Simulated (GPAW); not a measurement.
# Collinear magnetic orders of NaFeO2 with GPAW

Wanted: the moments of NaFeO2 and the energy of each order that was tried.

Program: GPAW 26.7.0. Level of theory: PBE with U = 4.5 eV on Fe d; plane waves with GPAW's PAW setups, scalar-relativistic. Results are calculated unless marked as measured.

**1. The structure**

Symmetry: R-3m, No. 166, trigonal system. The conventional cell has a = 3.018 Å, b = 3.018 Å, c = 16.011 Å, α = 90.00°, β = 90.00°, γ = 120.00°. Nearest to Na lie 6 O at 2.35 Å. Nearest to Fe lie 6 O at 2.06 Å. Nearest to O lie 3 Fe at 2.06 Å and 3 Na at 2.35 Å. Farther neighbours and most contacts between anions are not listed.

Coordinates:

```
Na Fe O
1.0
     1.50900    0.87122    5.33705
    -1.50900    0.87122    5.33705
     0.00000   -1.74245    5.33705
Na Fe O
1 1 2
Direct
  0.00000 0.00000 0.00000
  0.50000 0.50000 0.50000
  0.76514 0.76514 0.76514
  0.23486 0.23486 0.23486
```

The cell comes from a database of computed structures and need not be the stable phase.

**2. Order 1, typed as ferro +**

The parallel start comes first: it fits the smallest cell, keeps the most symmetry and shows whether parallel moments form. A Hubbard term is added for the open shell, at a value in common use.

order1.py

```python
import json
import numpy as np
from ase import Atoms
from ase.parallel import paropen, parprint
from gpaw import GPAW

atoms = Atoms(['Na', 'Fe', 'O', 'O'],
    cell=[[1.50900299, 0.87122329, 5.33705472],
         [-1.50900299, 0.87122329, 5.33705472],
         [0.0, -1.74244657, 5.33705472]],
    scaled_positions=[[0.0, 0.0, 0.0],
         [0.5, 0.5, 0.5],
         [0.76513884, 0.76513884, 0.76513884],
         [0.23486116, 0.23486116, 0.23486116]],
    pbc=True,
    magmoms=[0.0, 4.0, 0.0, 0.0])
atoms.calc = GPAW(mode={'name': 'pw', 'ecut': 700},
    xc='PBE',
    kpts={'size': (10, 10, 10), 'gamma': True},
    occupations={'name': 'fermi-dirac', 'width': 0.05},
    convergence={'density': 1e-05, 'energy': 1e-05},
    maxiter=200,
    setups={'Fe': ':d,4.5'},
    symmetry={'tolerance': 1e-4},
    txt='order1.txt')
e = atoms.get_potential_energy(force_consistent=True)
res = {'free_energy': e, 'energy_sigma0': atoms.get_potential_energy(), 'fermi_energy': atoms.calc.get_fermi_level()}
res['moments'] = atoms.get_magnetic_moments().tolist()
res['total'] = atoms.get_magnetic_moment()
parprint('site moments (muB):', np.round(res['moments'], 3))
parprint(f"total moment: {res['total']:.3f} muB")
parprint(f'free energy: {e:.6f} eV')
atoms.calc.write('order1.gpw')
with paropen('results.json', 'w') as f:
    json.dump(res, f)
```

On the command line:

```sh
> OMP_NUM_THREADS=1 mpirun -n 4 gpaw python order1.py > order1.log
```

The log of the run:

```text
UserWarning: The angles between your unit-cell vectors are 31.2, 31.2 and 31.2 degrees.  Results may be wrong!  Please Niggli-reduce your unit-cell so that the angles are closer to 90 degrees:

  from ase.build import niggli_reduce
  niggli_reduce(atoms)

UserWarning: The angles between your unit-cell vectors are 31.2, 31.2 and 31.2 degrees.  Results may be wrong!  Please Niggli-reduce your unit-cell so that the angles are closer to 90 degrees:

  from ase.build import niggli_reduce
  niggli_reduce(atoms)

UserWarning: The angles between your unit-cell vectors are 31.2, 31.2 and 31.2 degrees.  Results may be wrong!  Please Niggli-reduce your unit-cell so that the angles are closer to 90 degrees:

  from ase.build import niggli_reduce
  niggli_reduce(atoms)

UserWarning: The angles between your unit-cell vectors are 31.2, 31.2 and 31.2 degrees.  Results may be wrong!  Please Niggli-reduce your unit-cell so that the angles are closer to 90 degrees:

  from ase.build import niggli_reduce
  niggli_reduce(atoms)

site moments (muB): [0.011 4.229 0.213 0.213]
total moment: 5.000 muB
free energy: -25.437279 eV

--- order1.txt ---
Input parameters:
  mode=PW(ecut=700),
  convergence={'density': 1e-05, 'energy': 1e-05},
  kpts=MonkhorstPack(size=(10, 10, 10), gamma=True),
  maxiter=200,
  occupations=Occupations(name='fermi-dirac', width=0.05),
  setups={'Fe': ':d,4.5'},
  symmetry=Symmetry(tolerance=0.0001),
  xc=XC(name='PBE')

Diagonalizing LCAO Hamiltonian
Converting LCAO to pw mode

       O

       Fe

       O

       Na

Atoms  # Å, Bohr magnetons
|   | symbol |         x |        y |         z |    initial magnetic moments |
|---|--------|-----------|----------|-----------|-----------------------------|
| 0 |     Na |  0.000000 | 0.000000 |  0.000000 | ( 0.0000,  0.0000,  0.0000) |
| 1 |     Fe |  0.000000 | 0.000000 |  8.005582 | ( 0.0000,  0.0000,  4.0000) |
| 2 |      O | -0.000000 | 0.000000 | 12.250764 | ( 0.0000,  0.0000,  0.0000) |
| 3 |      O | -0.000000 | 0.000000 |  3.760401 | ( 0.0000,  0.0000,  0.0000) |

Unit cell  # Å
| periodic |         x |         y |        z |  lengths |    angles |
|----------|-----------|-----------|----------|----------|-----------|
|      yes |  1.509003 |  0.871223 | 5.337055 | 5.614292 | 31.183230 |
|      yes | -1.509003 |  0.871223 | 5.337055 | 5.614292 | 31.183230 |
|      yes |  0.000000 | -1.742447 | 5.337055 | 5.614292 | 31.183230 |

Number of symmetries: 12

BZ-sampling:
  Number of BZ points: 1000
  Number of IBZ points: 116

  Monkhorst-Pack size: [10, 10, 10]
  Monkhorst-Pack shift: [0.05, 0.05, 0.05]

K-points  # in reciprocal-cell coordinates
|     |                                coordinates |     weight |
|-----|--------------------------------------------|------------|
|   0 | (  0.00000000,   0.00000000,   0.00000000) | 0.00100000 |
|   1 | (  0.10000000,   0.00000000,  -0.10000000) | 0.00600000 |
|   2 | (  0.10000000,   0.00000000,   0.00000000) | 0.00600000 |
|   3 | (  0.10000000,   0.10000000,  -0.10000000) | 0.00600000 |
|   4 | (  0.10000000,   0.10000000,   0.00000000) | 0.00600000 |
|   5 | (  0.10000000,   0.10000000,   0.10000000) | 0.00200000 |
|   6 | (  0.20000000,  -0.10000000,  -0.10000000) | 0.00600000 |
|   7 | (  0.20000000,   0.00000000,  -0.20000000) | 0.00600000 |
|   8 | (  0.20000000,   0.00000000,  -0.10000000) | 0.01200000 |
|   9 | (  0.20000000,   0.00000000,   0.00000000) | 0.00600000 |
| ... |                                            |            |
| 115 | (  0.50000000,   0.50000000,   0.50000000) | 0.00100000 |

Plane wave coefficients: 1811
Cutoff: 700.0 eV

Spin-components: 2 (collinear spins)
Bands:           23
Projectors:      21
Spin-degeneracy: 1
Datatype:        complex128

Parallelization:
  kpt:    4
  domain: 1
  band:   1

Density:
  Valence electrons: 27.0
  Components: 2
  Grid points: [35 35 35]
  Charge: 0.0  # |e|

Potential:
  Grid points: [35 35 35]

species:
  Na:
    name:    Sodium
    Z:       11.0
    valence: 7
    core:    4
    charge:  0.0  # [|e|]
    compensation charges:
      type: gauss
      rc: 0.37  # [Å]
      lmax: 2
    cutoffs:
      filter: 2.17  # [Å]
      core: 2.59  # [Å]
    projectors
    | kind |    occ | energy [eV] | rcut [Å] |
    |------|--------|-------------|----------|
    |   3s |  1.000 |      -2.744 |    1.201 |
    |   2p |  6.000 |     -28.672 |    1.217 |
    |   3p |  0.000 |      -0.743 |    1.217 |
    |    s |        |      24.468 |    1.201 |
    |    d |        |       0.000 |    1.238 |

    Using partial waves for Na as LCAO basis

  Fe:
    name:    Iron
    Z:       26.0
    valence: 8
    core:    18
    charge:  0.0  # [|e|]
    Hubbard: {U: 4.5,  # eV
              l: 2,
              scale: True}
    compensation charges:
      type: gauss
      rc: 0.33  # [Å]
      lmax: 2
    cutoffs:
      filter: 2.06  # [Å]
      core: 2.67  # [Å]
    projectors
    | kind |    occ | energy [eV] | rcut [Å] |
    |------|--------|-------------|----------|
    |   4s |  2.000 |      -5.291 |    1.164 |
    |   4p |  0.000 |      -1.326 |    1.058 |
    |   3d |  6.000 |      -7.505 |    1.058 |
    |    s |        |      21.920 |    1.164 |
    |    p |        |      25.885 |    1.058 |
    |    d |        |      19.706 |    1.058 |

    Using partial waves for Fe as LCAO basis

  O:
    name:    Oxygen
    Z:       8.0
    valence: 6
    core:    2
    charge:  0.0  # [|e|]
    compensation charges:
      type: gauss
      rc: 0.21  # [Å]
      lmax: 2
    cutoffs:
      filter: 1.17  # [Å]
      core: 0.83  # [Å]
    projectors
    | kind |    occ | energy [eV] | rcut [Å] |
    |------|--------|-------------|----------|
    |   2s |  2.000 |     -23.961 |    0.688 |
    |   2p |  4.000 |      -9.029 |    0.598 |
    |    s |        |       3.251 |    0.688 |
    |    p |        |      18.182 |    0.598 |
    |    d |        |       0.000 |    0.619 |

    Using partial waves for O as LCAO basis

Reference energy: -43119.769700  # eV

eigensolver:
  PPCG
  Converge bands: occupied
  niter=2

density mixing:
  MSR1-Mixer
  Pratt-step length: 0.05
  Maximum mixing coefficient: 0.75
  Old densities: 10
  SVD Regularization: 0.005
  Good broyden scale: 1.0
  Trust region scale: 1.0
  Backstep threshold: 4.0
  History deletion threshold: 6.0
  Fourier metric: weight=20.0, sigma=0.015

occupation numbers:
  Fermi-Dirac:
    width: 0.0500  # eV

poisson solver:
  ecut: 5600.0  # eV

xc functional:
  name: PBE with 2 nearest neighbor stencil

convergence criteria:
- Maximum integral of absolute [dens]ity change: 1e-05 electrons / valence electron
- Maximum [total energy] change in last 3 cyles: 1e-05 eV / valence electron
- Maximum integral of absolute [eigenst]ate change: 4e-08 eV^2 / valence electron
maximum number of iterations: 200

SCF iterations
|iter     |      energy | eigst |  dens |  magmom |
|---------|-------------|-------|-------|---------|
|iter:   1|       0s |  -28.689504 | -0.20 |       |  +4.0090|
|iter:   2|      12s |  -27.532378 | -1.84 | -0.74 |  +4.0586|
|iter:   3|      24s |  -25.408207 | -0.72 | -0.79 |  +4.5467|
|iter:   4|      36s |  -25.408550 | -2.07 | -1.20 |  +4.7262|
|iter:   5|      48s |  -25.428259 | -2.42 | -1.44 |  +4.9153|
|iter:   6|      60s |  -25.436502 | -3.37 | -1.87 |  +5.0039|
|iter:   7|      72s |  -25.437050 | -4.28 | -2.40 |  +5.0004|
|iter:   8|      84s |  -25.437277 | -4.84 | -2.93 |  +5.0003|
|iter:   9|      96s |  -25.437279c| -6.69 | -3.67 |  +5.0002|
|iter:  10|     109s |  -25.437279c| -7.47c| -4.07 |  +5.0000|
|iter:  11|     116s |  -25.437279c| -8.14c| -4.95 |  +5.0000|
|iter:  12|     121s |  -25.437279c| -8.41c| -5.32c|  +5.0000|

Converged in 12 steps
Energy contributions relative to reference atoms: (reference = -43119.769700)

Energy contributions:
  Kinetic:          37.537973
  Coulomb:         -33.132317
  Zero:              0.424392
  External:          0.000000
  Xc:              -30.267327
  Entropy:          -0.000000
  Spinorbit:         0.000000
  ----------------------------
  Free energy:     -25.437279
  Extrapolated:    -25.437279

dipole moment: (0.000000, -0.000000, -14.899931)  # |e|*Ang

Total magnetic moment: (0.000000, 0.000000, 5.000002)

Local magnetic moments
|        x |        y |        z |
|----------|----------|----------|
| 0.000000 | 0.000000 | 0.011309 |  # Na   0
| 0.000000 | 0.000000 | 4.228931 |  # Fe   1
| 0.000000 | 0.000000 | 0.212888 |  # O    2
| 0.000000 | 0.000000 | 0.212888 |  # O    3

Fermi level: 5.668
Eigenvalues  # (at kpt = [0.000, 0.000, 0.000])
| band index |      eig [eV] | occ [0-1] |      eig [eV] | occ [0-1] |
|------------|---------------|-----------|---------------|-----------|
|          0 |       -16.930 |     1.000 |       -16.913 |     1.000 |
|        ... |               |           |               |           |
|          6 |        -2.980 |     1.000 |         1.930 |     1.000 |
|          7 |        -2.980 |     1.000 |         1.930 |     1.000 |
|          8 |        -1.999 |     1.000 |         3.917 |     1.000 |
|          9 |        -1.999 |     1.000 |         4.122 |     1.000 |
|         10 |         1.140 |     1.000 |         4.122 |     1.000 |
|         11 |         3.448 |     1.000 |         7.022 |     0.000 |
|         12 |         3.613 |     1.000 |         7.028 |     0.000 |
|         13 |         3.613 |     1.000 |         7.602 |     0.000 |
|         14 |         4.655 |     1.000 |         8.699 |     0.000 |
|         15 |         4.655 |     1.000 |         8.699 |     0.000 |
|         16 |         8.574 |     0.000 |         9.163 |     0.000 |
|         17 |        12.266 |     0.000 |        12.820 |     0.000 |
|         18 |        14.670 |     0.000 |        15.309 |     0.000 |
|         19 |        20.768 |     0.000 |        21.740 |     0.000 |
|         20 |        20.768 |     0.000 |        21.741 |     0.000 |
|        ... |               |           |               |           |
|         22 |        22.312 |     0.000 |        23.383 |     0.000 |

Gap: 1.882 eV
Transition (v -> c):
  (s=0, k=115, n=15, [0.50, 0.50, 0.50]) -> (s=1, k=110, n=11, [0.50, 0.50, 0.00])
Direct/indirect transitions are different
Direct gap: 2.038 eV
Transition at: (s=0->1, k=110, n=15, [0.50, 0.50, 0.00])
```

Run time: 2.5 min. Hardware: 4 MPI ranks of Intel Xeon Platinum 8259CL at 2.50GHz (Skylake/Cascade Lake), shared host; peak memory 1.3 GiB; 10 min of CPU time.

The program warns that the cell vectors are strongly skewed. A reduced cell would be the safer input.

Spin moment in the augmentation sphere by atom:

```csv
atom,spin moment in the augmentation sphere (μB)
Na1,0.01
Fe2,4.23
O3,0.21
O4,0.21
```

Numbers from this step:

```yaml
magnetization: 5.000 μB
final_state: ferromagnetic
```

After 12 cycles the largest moment stands at 4.23 μB.

**3. Order 2, typed as antiferro q=(1/2,1/2,1/2) +-**

Another pattern of signs weighs the neighbour shells otherwise.

The cell is doubled to 8 atoms to hold this order. Its mesh is chosen so that both cells sample the same points.

order2.py

```python
import json
import numpy as np
from ase import Atoms
from ase.parallel import paropen, parprint
from gpaw import GPAW

atoms = Atoms(['Na', 'Na', 'Fe', 'Fe', 'O', 'O', 'O', 'O'],
    cell=[[3.01800599, 1.74244657, 10.67410943],
         [0.0, 1.74244657, 10.67410943],
         [1.50900299, -0.87122329, 10.67410943]],
    scaled_positions=[[0.0, 0.0, 0.0],
         [0.5, 0.0, 0.0],
         [0.75, 0.5, 0.5],
         [0.25, 0.5, 0.5],
         [0.61743058, 0.76513884, 0.76513884],
         [0.11743058, 0.76513884, 0.76513884],
         [0.88256942, 0.23486116, 0.23486116],
         [0.38256942, 0.23486116, 0.23486116]],
    pbc=True,
    magmoms=[0.0, 0.0, 4.0, -4.0, 0.0, 0.0, 0.0, 0.0])
atoms.calc = GPAW(mode={'name': 'pw', 'ecut': 700},
    xc='PBE',
    kpts={'size': (5, 10, 10), 'gamma': True},
    occupations={'name': 'fermi-dirac', 'width': 0.05},
    convergence={'density': 1e-05, 'energy': 1e-05},
    maxiter=200,
    setups={'Fe': ':d,4.5'},
    symmetry={'tolerance': 1e-4},
    txt='order2.txt')
e = atoms.get_potential_energy(force_consistent=True)
res = {'free_energy': e, 'energy_sigma0': atoms.get_potential_energy(), 'fermi_energy': atoms.calc.get_fermi_level()}
res['moments'] = atoms.get_magnetic_moments().tolist()
res['total'] = atoms.get_magnetic_moment()
parprint('site moments (muB):', np.round(res['moments'], 3))
parprint(f"total moment: {res['total']:.3f} muB")
parprint(f'free energy: {e:.6f} eV')
atoms.calc.write('order2.gpw')
with paropen('results.json', 'w') as f:
    json.dump(res, f)
```

On the command line:

```sh
> OMP_NUM_THREADS=1 mpirun -n 4 gpaw python order2.py > order2.log
```

The log of the run:

```text
UserWarning: The angles between your unit-cell vectors are 16.0, 15.6 and 15.6 degrees.  Results may be wrong!  Please Niggli-reduce your unit-cell so that the angles are closer to 90 degrees:

  from ase.build import niggli_reduce
  niggli_reduce(atoms)

UserWarning: The angles between your unit-cell vectors are 16.0, 15.6 and 15.6 degrees.  Results may be wrong!  Please Niggli-reduce your unit-cell so that the angles are closer to 90 degrees:

  from ase.build import niggli_reduce
  niggli_reduce(atoms)

UserWarning: The angles between your unit-cell vectors are 16.0, 15.6 and 15.6 degrees.  Results may be wrong!  Please Niggli-reduce your unit-cell so that the angles are closer to 90 degrees:

  from ase.build import niggli_reduce
  niggli_reduce(atoms)

UserWarning: The angles between your unit-cell vectors are 16.0, 15.6 and 15.6 degrees.  Results may be wrong!  Please Niggli-reduce your unit-cell so that the angles are closer to 90 degrees:

  from ase.build import niggli_reduce
  niggli_reduce(atoms)

--- order2.txt ---
Input parameters:
  mode=PW(ecut=700),
  convergence={'density': 1e-05, 'energy': 1e-05},
  kpts=MonkhorstPack(size=(5, 10, 10), gamma=True),
  maxiter=200,
  occupations=Occupations(name='fermi-dirac', width=0.05),
  setups={'Fe': ':d,4.5'},
  symmetry=Symmetry(tolerance=0.0001),
  xc=XC(name='PBE')

Diagonalizing LCAO Hamiltonian
Converting LCAO to pw mode

                O

                Fe

           O

                O

           Fe

           O

            Na

       Na

Atoms  # Å, Bohr magnetons
|   | symbol |        x |        y |         z |    initial magnetic moments |
|---|--------|----------|----------|-----------|-----------------------------|
| 0 |     Na | 0.000000 | 0.000000 |  0.000000 | ( 0.0000,  0.0000,  0.0000) |
| 1 |     Na | 1.509003 | 0.871223 |  5.337055 | ( 0.0000,  0.0000,  0.0000) |
| 2 |     Fe | 3.018006 | 1.742447 | 18.679692 | ( 0.0000,  0.0000,  4.0000) |
| 3 |     Fe | 1.509003 | 0.871223 | 13.342637 | ( 0.0000,  0.0000, -4.0000) |
| 4 |      O | 3.018006 | 1.742447 | 22.924873 | ( 0.0000,  0.0000,  0.0000) |
| 5 |      O | 1.509003 | 0.871223 | 17.587818 | ( 0.0000,  0.0000,  0.0000) |
| 6 |      O | 3.018006 | 1.742447 | 14.434510 | ( 0.0000,  0.0000,  0.0000) |
| 7 |      O | 1.509003 | 0.871223 |  9.097455 | ( 0.0000,  0.0000,  0.0000) |

Number of symmetries: 2

BZ-sampling:
  Number of BZ points: 500
  Number of IBZ points: 141

  Monkhorst-Pack size: [5, 10, 10]
  Monkhorst-Pack shift: [0.0, 0.05, 0.05]

Plane wave coefficients: 3595
Cutoff: 700.0 eV

Spin-components: 2 (collinear spins)
Bands:           37
Projectors:      42
Spin-degeneracy: 1
Datatype:        complex128

Parallelization:
  kpt:    4
  domain: 1
  band:   1

Density:
  Valence electrons: 54.0
  Components: 2
  Grid points: [70 70 70]
  Charge: 0.0  # |e|

Potential:
  Grid points: [70 70 70]

[... setups left out ...]
Reference energy: -86239.539400  # eV

convergence criteria:
- Maximum integral of absolute [dens]ity change: 1e-05 electrons / valence electron
- Maximum [total energy] change in last 3 cyles: 1e-05 eV / valence electron
- Maximum integral of absolute [eigenst]ate change: 4e-08 eV^2 / valence electron
maximum number of iterations: 200

SCF iterations
|iter     |      energy | eigst |  dens |  magmom |
|---------|-------------|-------|-------|---------|
|iter:   1|       0s |  -57.369729 | -0.12 |       |  +0.0000|
|iter:   2|     163s |  -55.056261 | -1.54 | -0.74 |  +0.0000|
|iter:   3|     325s |  -50.768741 | -0.40 | -0.79 |  +0.0000|
```

Wall time 12 min (4 MPI ranks); peak memory 5.8 GiB.

The run was cut off at its time limit.

The skewed cell forces a large grid; a reduced cell would run far faster.

[end of part 1 of 2]

[Logs and program files are shortened in this print: banners, set-up blocks, solver, clock and traceback lines can be left out without a mark of their own.]

[Logs are printed without paths, hosts, clocks, repeated set-up lines and the standing remarks that a program may print on its own settings, such as how far it seeks lower states.]

[Hosts, paths, dates, database ids (printed as entryN), source tags and the programs' standing remarks are cut or masked in the printed files.]

[Where a cell is said to come from a database of computed structures, the database is the Materials Project.]
